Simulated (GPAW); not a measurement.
# Bands by layer and vacuum level of the (001) face of hcp Mg (5-atom slab), part 2 of 2

Wanted: the bands by layer, the work function or ionisation potential, and valence spectra of the (001) face of hcp Mg (5-atom slab).

From the literature, measured:
- Work function, clean Mg(0001) work function: 3.84 eV (clean Mg surface, quoted literature value; literature value quoted for comparison; surface orientation of the measured sample not stated explicitly). Quoted in “O adsorption and incipient oxidation of the Mg(0001) surface”, 2003, arxiv:cond-mat/0307038.
- Relaxation, expansion of first interlayer distance relative to bulk spacing: 1.7 % (clean Mg(0001), quoted literature value; literature value quoted for comparison; temperature not stated). Quoted in “O adsorption and incipient oxidation of the Mg(0001) surface”, 2003, arxiv:cond-mat/0307038.

GPAW 26.7.0; DFT, PBEsol, PAW datasets of GPAW, plane waves, scalar-relativistic.

So far, work function, upper face (eV): step 2 (relaxation) 3.81.

## Step 3: Layer-resolved bands, DOS and potential

This is the main run. States are solved along the surface zone's path and weighed by where they lie along the normal, since photoemission sees the top layers.

The input, run.py:

```python
import json
import numpy as np
from ase import Atoms
from ase.parallel import paropen
from gpaw import GPAW, PW, FermiDirac, Mixer, MixerDif, setup_paths

setup_paths.insert(0, '.')
atoms = Atoms(['Mg', 'Mg', 'Mg', 'Mg', 'Mg'],
              cell=[[3.209, 0.0, 0.0], [1.6045, 2.779076, 0.0], [0.0, 0.0, 24.422832]],
              scaled_positions=[[0.0, 0.0, 0.713526], [0.666667, 0.666667, 0.606099], [0.0, 0.0, 0.5], [0.666667, 0.666667, 0.393901], [0.0, 0.0, 0.286474]],
              pbc=(True, True, True))
params = dict(mode=PW(420),
              xc='PBEsol',
              kpts={'size': (12, 12, 1), 'gamma': True},
              occupations=FermiDirac(0.05),
              nbands=-8,
              maxiter=200,
              txt='gs.txt',
              mixer=Mixer(0.05, 8, 80))
atoms.calc = calc = GPAW(**params)
atoms.get_potential_energy()
ef = calc.get_fermi_level()
nk, ns = len(calc.get_ibz_k_points()), calc.get_number_of_spins()
out = dict(free=atoms.get_potential_energy(force_consistent=True), ef=ef, nel=calc.get_number_of_electrons(), cell=atoms.cell[:], frac=atoms.get_scaled_positions(wrap=False),
           eig=[[calc.get_eigenvalues(k, s) for k in range(nk)] for s in range(ns)], forces=atoms.get_forces(apply_constraint=False))
out['v'] = calc.get_electrostatic_potential().mean(axis=(0, 1))
out['site_potential'] = calc.get_atomic_electrostatic_potentials()
dos = calc.dos(shift_fermi_level=False)
e = ef + np.arange(-30, 12, 0.05)
out['e'], out['dos'] = e - ef, dos.raw_dos(e, width=0.15)
kpts = [[-0.333333, 0.333333, 0.0], [-0.366667, 0.316667, 0.0], [-0.4, 0.3, 0.0], [-0.433333, 0.283333, 0.0], ..., [-0.35, 0.3, 0.0]]  # list cut here
bands = calc.fixed_density(kpts=kpts, symmetry='off', txt='bands.txt', convergence={'bands': -2})
out['band_e'] = [[bands.get_eigenvalues(k, s) for k in range(len(kpts))] for s in range(ns)]
bands.write('bands.gpw', mode='all')
with paropen('out.json', 'w') as f:
    json.dump(out, f, default=lambda a: a.tolist())
```

Run with:

```
$ gpaw-setup -f PBEsol Mg > setup.log
$ OMP_NUM_THREADS=1 mpirun -n 2 gpaw python run.py > run.log
```

Numbers of over 12 decimals in the logs are rounded to 6 here.

Log:

```text
__  _  _
 | _ |_)|_||  |
 |__||  | ||/\| - 26.7.0

units:  Angstrom and eV
cores:  2
OpenMP: True

Versions:

Paths:
        _gpaw.cpython-312-x86_64-linux-gnu.so

Git-hashes:

OMP_NUM_THREADS: 1

Environment variables:
  GPAW_CPUPY:          False
  GPAW_DEBUG:          False
  GPAW_MPI_BACKEND:    cgpaw
  GPAW_MPI_OPTIONS:    None
  GPAW_NO_C_EXTENSION: False
  GPAW_NO_GPU_MPI:     False
  GPAW_TRACE:          False
  GPAW_USE_GPUS:       False

Input parameters:
  mode=PW(ecut=420.0),
  kpts=MonkhorstPack(size=(12, 12, 1), gamma=True),
  maxiter=200,
  mixer=Pulay(name='pulay', nmaxold=8, beta=0.05, weight=80, sigma=0.015, g_ss=None),
  nbands=-8,
  occupations=Occupations(name='fermi-dirac', width=0.05, fixmagmom=False),
  xc=XC(name='PBEsol')

Diagonalizing LCAO Hamiltonian
Converting LCAO to pw mode

       Mg

                 Mg

       Mg

                 Mg

       Mg

Atoms  # Å, Bohr magnetons
|   | symbol |        x |        y |         z |    initial magnetic moments |
|---|--------|----------|----------|-----------|-----------------------------|
| 0 |     Mg | 0.000000 | 0.000000 | 17.426326 | ( 0.0000,  0.0000,  0.0000) |
| 1 |     Mg | 3.209002 | 1.852718 | 14.802654 | ( 0.0000,  0.0000,  0.0000) |
| 2 |     Mg | 0.000000 | 0.000000 | 12.211416 | ( 0.0000,  0.0000,  0.0000) |
| 3 |     Mg | 3.209002 | 1.852718 |  9.620178 | ( 0.0000,  0.0000,  0.0000) |
| 4 |     Mg | 0.000000 | 0.000000 |  6.996506 | ( 0.0000,  0.0000,  0.0000) |

Unit cell  # Å
| periodic |        x |        y |         z |   lengths |    angles |
|----------|----------|----------|-----------|-----------|-----------|
|      yes | 3.209000 | 0.000000 |  0.000000 |  3.209000 | 90.000000 |
|      yes | 1.604500 | 2.779076 |  0.000000 |  3.209000 | 90.000000 |
|      yes | 0.000000 | 0.000000 | 24.422832 | 24.422832 | 60.000004 |

Number of symmetries: 2
Symmetry operations  # r_c * U_cc + t_c -> r_c
|   | kind |            matrix            |
|---|------|------------------------------|
| 0 |  E   |  1, 0, 0,  0, 1, 0,  0, 0, 1 |
| 1 |  σ   |  1, 0, 0,  0, 1, 0,  0, 0,-1 |

BZ-sampling:
  Number of BZ points: 144
  Number of IBZ points: 74

  Monkhorst-Pack size: [12, 12, 1]
  Monkhorst-Pack shift: [0.041667, 0.041667, 0.0]

K-points  # in reciprocal-cell coordinates
|     |                                coordinates |     weight |
|-----|--------------------------------------------|------------|
|   0 | ( -0.00000000,  -0.00000000,   0.00000000) | 0.00694444 |
|   1 | ( -0.00000000,   0.08333333,   0.00000000) | 0.01388889 |
|   2 | ( -0.00000000,   0.16666667,   0.00000000) | 0.01388889 |
|   3 | ( -0.00000000,   0.25000000,   0.00000000) | 0.01388889 |
|   4 | ( -0.00000000,   0.33333333,   0.00000000) | 0.01388889 |
|   5 | ( -0.00000000,   0.41666667,   0.00000000) | 0.01388889 |
|   6 | ( -0.00000000,   0.50000000,   0.00000000) | 0.00694444 |
|   7 | (  0.08333333,  -0.41666667,   0.00000000) | 0.01388889 |
|   8 | (  0.08333333,  -0.33333333,   0.00000000) | 0.01388889 |
|   9 | (  0.08333333,  -0.25000000,   0.00000000) | 0.01388889 |
| ... |                                            |            |
|  73 | (  0.50000000,   0.50000000,   0.00000000) | 0.00694444 |

Plane wave coefficients: 4317
Cutoff: 420.0 eV

Spin-components: 1 (collinear spins)
Bands:           33
Projectors:      25
Spin-degeneracy: 2
Datatype:        complex128

  Storage: CPU
  Wave functions: 168_673_824 bytes (84_336_912 per core)
  Projectors: 97_115_232 bytes (48_557_616 per core)

Parallelization:
  kpt:    2
  domain: 1
  band:   1

Density:
  Valence electrons: 50.0
  Components: 1
  Grid points: [ 16  16 120]
  Charge: 0.0  # |e|

Potential:
  Grid points: [ 16  16 120]

species:
  Mg:
    name:    Magnesium
    Z:       12.0
    valence: 10
    core:    2
    charge:  0.0  # [|e|]
    compensation charges:
      type: gauss
      rc: 0.33  # [Å]
      lmax: 2
    cutoffs:
      filter: 1.86  # [Å]
      core: 0.54  # [Å]
    projectors
    | kind |    occ | energy [eV] | rcut [Å] |
    |------|--------|-------------|----------|
    |   2s |  2.000 |     -79.588 |    1.090 |
    |   3s |  2.000 |      -4.679 |    1.090 |
    |   2p |  6.000 |     -46.550 |    1.085 |
    |   3p |  0.000 |      -1.306 |    1.085 |
    |    d |        |       0.000 |    1.037 |

    Using partial waves for Mg as LCAO basis

Reference energy: -27188.426657  # eV

eigensolver:
  PPCG
  Converge bands: occupied
  niter=2

density mixing:
  Pulay-Mixer
  Linear mixing parameters: 0.05
  Old densities: 8
  Fourier metric: weight=80, sigma=0.015

occupation numbers:
  Fermi-Dirac:
    width: 0.0500  # eV

poisson solver:
  ecut: 3360.0  # eV

xc functional:
  name: PBEsol with 2 nearest neighbor stencil

Initialization done in: 7.125 s

convergence criteria:
- Maximum [total energy] change in last 3 cyles: 0.0005 eV / valence electron
- Maximum integral of absolute [dens]ity change: 0.0001 electrons / valence electron
- Maximum integral of absolute [eigenst]ate change: 4e-08 eV^2 / valence electron
maximum number of iterations: 200

SCF iterations
|iter     |     time |      energy | eigst |  dens |
|---------|----------|-------------|-------|-------|
|iter:   1|          |   -8.390190 | -0.07 |       |
|iter:   2|          |   -8.342597 | -1.80 | -1.51 |
|iter:   3|          |   -8.329447 | -2.74 | -1.56 |
|iter:   4|          |   -8.300204 | -2.69 | -1.59 |
|iter:   5|          |   -8.296136 | -2.60 | -1.79 |
|iter:   6|          |   -8.293826c| -3.27 | -2.31 |
|iter:   7|          |   -8.291905c| -4.04 | -2.54 |
|iter:   8|          |   -8.291846c| -4.79 | -3.08 |
|iter:   9|          |   -8.291774c| -5.03 | -3.26 |
|iter:  10|          |   -8.291728c| -5.77 | -3.74 |
|iter:  11|          |   -8.291728c| -6.79 | -4.13c|
|iter:  12|          |   -8.291726c| -7.11 | -4.29c|
|iter:  13|          |   -8.291726c| -7.82c| -5.13c|

Converged in 13 steps
SCF loop duration: 103.746 s (7.980 s/step)
Energy contributions relative to reference atoms: (reference = -27188.426657)

Energy contributions:
  Kinetic:          -9.789015
  Coulomb:          14.910170
  Zero:             -0.197372
  External:          0.000000
  Xc:              -13.203598
  Entropy:          -0.023823
  Spinorbit:         0.000000
  ----------------------------
  Free energy:      -8.303637
  Extrapolated:     -8.291726

dipole moment: (-17.606063, -10.164867, 0.000000)  # |e|*Ang

Fermi level: 0.120
Eigenvalues  # (at kpt = [-0.000, -0.000, 0.000])
| band index |      eig [eV] | occ [0-2] |
|------------|---------------|-----------|
|          0 |       -75.914 |     2.000 |
|        ... |               |           |
|         18 |       -42.563 |     2.000 |
|         19 |       -42.563 |     2.000 |
|         20 |        -6.548 |     2.000 |
|         21 |        -6.010 |     2.000 |
|         22 |        -5.128 |     2.000 |
|         23 |        -3.936 |     2.000 |
|         24 |        -2.404 |     2.000 |
|         25 |        -0.979 |     2.000 |
|         26 |         0.931 |     0.000 |
|         27 |         2.531 |     0.000 |
|         28 |         3.442 |     0.000 |
|         29 |         4.570 |     0.000 |
|         30 |         4.682 |     0.000 |
|         31 |         6.866 |     0.000 |
|         32 |        11.596 |     0.000 |

No gap
No difference between direct/indirect transitions

Forces  # eV/Ang
|        x |        y |        z |
|----------|----------|----------|
|  0.00000 |  0.00000 | -0.00494 |  # Mg   0
| -0.00001 | -0.00000 | -0.02201 |  # Mg   1
|  0.00000 |  0.00000 |  0.00000 |  # Mg   2
| -0.00001 | -0.00000 |  0.02201 |  # Mg   3
|  0.00000 |  0.00000 |  0.00494 |  # Mg   4

Force computation time: 0.544  # s

timing:  # [seconds]
  Total:  174.568  # ━━━━━━━━━━━━━━━━━━━━━━━━━━━━━━━━━━━━━━━━━━━━━━━━━━━━━━━━
  Init:     6.639  # ━━
  SCF:    103.746  # ━━━━━━━━━━━━━━━━━━━━━━━━━━━━━━━━━╸
  Forces:   0.544  #

Max RSS: 425.438  # MiB
```

The job ended after 2.9 min (2 MPI ranks of Intel Xeon at 2.80GHz (Skylake/Cascade Lake), shared host; 5.6 min of CPU time).

This step gave:

* Fermi energy: 0.1203 eV
* work function, upper face: 3.810 eV
* work function, lower face: 3.810 eV
* DOS at the Fermi level: 2.882 states/eV/cell

A(k,E), total over k along the path and E. Zero: Fermi level.

Ten even steps from '0' (0.0 eV⁻¹) to '9' (5.5 eV⁻¹), each cell a mean:
```
234930310000100000232404643134
537620021000000013113331000134
154111001310001220004331013740
444201000013332000022414664166
893110210000000000200232002346
942021021000000002103222332349
511201002200000230030132333567
131110200023333100200243257650
021120021000000002102035667300
003212002200000220011215630000
002220200133333100211131000000
000311120000000002112220000000
000132103100000031021300000000
000022210232223200213100000000
000003122001110002132000000000
000001212310000221330000000000
000000231023332113300000000000
000000022310001233000000000000
000000002323332230000000000000
000000000023333100000000000000
000000000000000000000000000000
000000000000000000000000000000
```
Columns: k along the path (Å⁻¹) from 0 to 3.09; rows upwards: E (eV) from -7.7 to 2.34.

A(k,E), top over k along the path and E. Zero: Fermi level.

Ten even steps from '0' (0.00 eV⁻¹) to '9' (1.21 eV⁻¹), each cell a mean:
```
235810310001110000332405753133
537420022000000013103341000135
163012002420001330003341014740
532202000024342000021425774167
972110310000000000200232103347
432021021000000003102123442446
211202002300000230030123454542
022110210033433100200234356310
011220021000000002102034532100
002213002300000230021212210000
000230200133333100221220000000
000112130000000002113100000000
000022103100000031021100000000
000012310232224301312000000000
000002132001110013120000000000
000000212310001331210000000000
000000021134343112100000000000
000000001310001221000000000000
000000000123332110000000000000
000000000011111000000000000000
000000000000000000000000000000
000000000000000000000000000000
```
Columns: k along the path (Å⁻¹) from 0 to 3.09; rows upwards: E (eV) from -7.7 to 2.34.

A(k,E), middle over k along the path and E. Zero: Fermi level.

Ten even steps from '0' (0.00 eV⁻¹) to '9' (1.44 eV⁻¹), each cell a mean:
```
234630100000000000121202433133
424520010000000001012220000123
132111000100000110004220002420
326201000011111000011312442165
382010100000000000100021002344
951011010000000001002213442326
611101001100000120020112333149
212100100012222000100132111570
030110010000000001001042259400
002211001100000110010207951000
002120100022222000111121000000
000301010000000001112030000000
000212101000000010020300000000
000030210111112100301200000000
000013022000000002013000000000
000002102310000320040000000000
000000320033333101400000000000
000000032000000014100000000000
000000002310001340000000000000
000000000144544200000000000000
000000000000000000000000000000
000000000000000000000000000000
```
Columns: k along the path (Å⁻¹) from 0 to 3.09; rows upwards: E (eV) from -7.7 to 2.34.

Peaks of A(k,E) at the labelled points: for each region the eleven nearest the zero at most, each over 6 % of that point's highest, and the highest may be left out; weight and spread sum the levels within three half widths or 0.3 eV, so near peaks share levels. Peaks of the spectral function, the first 40 of 73 rows:

| point | weight on | E (eV) | A (1/eV) | weight near the peak | rms spread of levels (eV) |
| --- | --- | --- | --- | --- | --- |
| K | total | -0.42 | 16.72 | 3 | 0.02 |
| K | total | -0.04 | 8.086 | 3 | 0.102 |
| K | total | 0.06 | 8.441 | 3 | 0.102 |
| K | total | 0.2 | 7.698 | 3 | 0.102 |
| K | total | 0.52 | 6.77 | 1 | 0 |
| K | total | 0.86 | 6.508 | 1 | 0 |
| K | total | 1.76 | 6.845 | 2 | 0.097 |
| K | total | 1.96 | 6.804 | 2 | 0.097 |
| K | top | -0.42 | 1.084 | 0.188 | 0.02 |
| K | top | -0.04 | 0.982 | 0.636 | 0.094 |
| K | top | 0.06 | 1.71 | 0.636 | 0.094 |
| K | top | 0.2 | 2.334 | 0.636 | 0.094 |
| K | top | 0.52 | 2.106 | 0.317 | 0 |
| K | top | 0.86 | 1.864 | 0.288 | 0 |
| K | top | 1.76 | 1.525 | 0.479 | 0.097 |
| K | top | 1.96 | 1.728 | 0.479 | 0.097 |
| K | middle | -0.4 | 6.282 | 1.16 | 0.021 |
| K | middle | -0.04 | 0.685 | 0.134 | 0.089 |
| K | middle | 0.52 | 1.337 | 0.201 | 0 |
| K | middle | 0.86 | 1.862 | 0.291 | 0 |
| K | middle | 1.76 | 2.05 | 0.426 | 0.086 |
| K | middle | 1.96 | 0.867 | 0.426 | 0.086 |
| Γ | total | -6.66 | 6.272 | 1 | 0 |
| Γ | total | -6.12 | 6.206 | 1 | 0 |
| Γ | total | -5.24 | 6.222 | 1 | 0 |
| Γ | total | -4.06 | 6.358 | 1 | 0 |
| Γ | total | -2.52 | 6.336 | 1 | 0 |
| Γ | total | -1.1 | 6.381 | 1 | 0 |
| Γ | total | 0.82 | 6.176 | 1 | 0 |
| Γ | total | 2.42 | 6.196 | 1 | 0 |
| Γ | top | -6.66 | 0.441 | 0.069 | 0 |
| Γ | top | -6.12 | 1.257 | 0.203 | 0 |
| Γ | top | -5.24 | 1.714 | 0.276 | 0 |
| Γ | top | -4.06 | 1.591 | 0.25 | 0 |
| Γ | top | -2.52 | 1.497 | 0.236 | 0 |
| Γ | top | -1.1 | 1.629 | 0.255 | 0 |
| Γ | top | 0.82 | 1.752 | 0.284 | 0 |
| Γ | top | 2.42 | 1.927 | 0.312 | 0 |
| Γ | middle | -6.66 | 2.318 | 0.373 | 0 |
| Γ | middle | -6.14 | 0.307 | 0.046 | 0 |

The planar mean, electrostatic potential oscillates, so the rows of the table below give means over windows of 2.54 Å about each position, cut where the curve ends. Its maxima inside the range that stand out by 2 % of the span (Å: eV): 8.3: 1.05, 10.9: 1.00, 13.5: 1.00, 16.1: 1.05. Its minima: 7.0: -9.95, 9.7: -9.84, 12.2: -9.87, 14.8: -9.84, 17.4: -9.95.

From the Fermi level. The planar mean, electrostatic potential by z; means over each step:

| z (Å) | planar mean, electrostatic potential (eV) |
| --- | --- |
| 1.27 | 3.81 |
| 3.81 | 3.72 |
| 6.35 | -2.79 |
| 8.89 | -3.39 |
| 11.43 | -3.41 |
| 13.97 | -3.41 |
| 16.51 | -3.33 |
| 19.05 | 1.50 |
| 21.59 | 3.80 |
| 24.13 | 3.81 |

The DOS has structure finer than the step of the table below, so its rows give means over 0.5 eV, whole bins alone (the curve runs from -7.95 to 2.25 eV). Peaks (eV: height): -3.55: 1.99, -2.45: 2.79, -1.55: 2.82, -0.45: 2.94, 0.05: 3.12, 1.25: 3.42, 1.55: 3.49.

DOS against E, zero at the Fermi level; means over each step:

| E (eV) | DOS (states/eV/cell) |
| --- | --- |
| -7.5 | 0 |
| -7.0 | 0.0113 |
| -6.5 | 0.302 |
| -6.0 | 0.627 |
| -5.5 | 0.751 |
| -5.0 | 1.23 |
| -4.5 | 1.09 |
| -4.0 | 1.32 |
| -3.5 | 1.60 |
| -3.0 | 1.46 |
| -2.5 | 2.02 |
| -2.0 | 1.58 |
| -1.5 | 2.41 |
| -1.0 | 2.04 |
| -0.5 | 2.48 |
| 0.0 | 2.46 |
| 0.5 | 1.71 |
| 1.0 | 2.97 |
| 1.5 | 3.00 |
| 2.0 | 2.39 |

Electrostatic potential energy averaged over the atom's compensation charge by atom:

| atom | electrostatic potential energy averaged over the atom's compensation charge (eV) |
| --- | --- |
| Mg1 | -56.3 |
| Mg2 | -56.1 |
| Mg3 | -56.0 |
| Mg4 | -56.1 |
| Mg5 | -56.3 |

States with weight above 0.08 nearest the zero at K of the zone, within the window kept, -6.7 to 2.4 eV (levels that the program groups as degenerate share a row):

| E (eV) | weight, total | weight, top | weight, middle |
| --- | --- | --- | --- |
| -0.42 | 1.00 | 0.06 | 0.24 |
| -0.42 | 1.00 | 0.07 | 0.37 |
| -0.38 | 1.00 | 0.06 | 0.55 |
| -0.05 | 1.00 | 0.10 | 0.08 |
| 0.07 | 1.00 | 0.21 | 0.04 |
| 0.20 | 1.00 | 0.33 | 0.02 |
| 0.53 | 1.00 | 0.32 | 0.20 |
| 0.87 | 1.00 | 0.29 | 0.29 |
| 1.76 | 1.00 | 0.22 | 0.31 |
| 1.96 | 1.00 | 0.26 | 0.11 |

States with weight above 0.08 nearest the zero at Γ of the zone, within the window kept, -6.7 to 2.4 eV (levels that the program groups as degenerate share a row):

| E (eV) | weight, total | weight, top | weight, middle |
| --- | --- | --- | --- |
| -6.67 | 1.00 | 0.07 | 0.37 |
| -6.13 | 1.00 | 0.20 | 0.05 |
| -5.25 | 1.00 | 0.28 | 0.28 |
| -4.06 | 1.00 | 0.25 | 0.15 |
| -2.52 | 1.00 | 0.24 | 0.17 |
| -1.10 | 1.00 | 0.26 | 0.17 |
| 0.81 | 1.00 | 0.28 | 0.14 |
| 2.41 | 1.00 | 0.31 | 0.12 |

States with weight above 0.08 nearest the zero at M of the zone, within the window kept, -6.7 to 2.4 eV (levels that the program groups as degenerate share a row):

| E (eV) | weight, total | weight, top | weight, middle |
| --- | --- | --- | --- |
| -1.94 | 1.00 | 0.06 | 0.31 |
| -1.91 | 1.00 | 0.07 | 0.45 |
| -1.48 | 1.00 | 0.15 | 0.06 |
| -1.35 | 1.00 | 0.27 | 0.03 |
| -0.82 | 1.00 | 0.30 | 0.25 |
| -0.21 | 1.00 | 0.25 | 0.30 |
| 0.61 | 1.00 | 0.22 | 0.16 |
| 0.77 | 1.00 | 0.26 | 0.17 |
| 2.07 | 1.00 | 0.23 | 0.19 |
| 2.31 | 1.00 | 0.27 | 0.14 |

The largest force component on a free atom is 0.022 eV/Å, so the atoms are at rest for these settings too.

## Step 4: What came out

* work function: 3.81 eV

The Fermi level of the (001) face of hcp Mg (5-atom slab) lies 3.81 eV below the vacuum. No level with weight over 0.3 between −3.0 and 2.4 eV at the labelled points has over 36 % of its weight in the top region and under 6 % in the middle, the test used here for a surface state; levels near these limits can still be surface states of a thicker slab. Against experiment, the work function is 3.81 eV here and 3.84 eV measured (quoted in “O adsorption and incipient oxidation of the Mg(0001) surface”, 2003, arxiv:cond-mat/0307038), alike to 0.05 eV. Small or evenly spaced maxima in the DOS and spectra can be ripples of the k-mesh or the slab's few quantum-well levels. The slab's own atoms span 10.4 Å, so bulk bands appear as a few quantum-well levels, and states of the two faces can mix.

[Logs are printed without paths, hosts, clocks, repeated set-up lines and the standing remarks that a program may print on its own settings, such as how far it seeks lower states.]

[Hosts, paths, dates, database ids (printed as entryN), source tags and the programs' standing remarks are cut or masked in the printed files.]

[Maps of the electrostatic potential energy from the unnamed code leave out the sawtooth potential of an applied field or a dipole correction, so their vacuum need not be flat; work functions include it.]
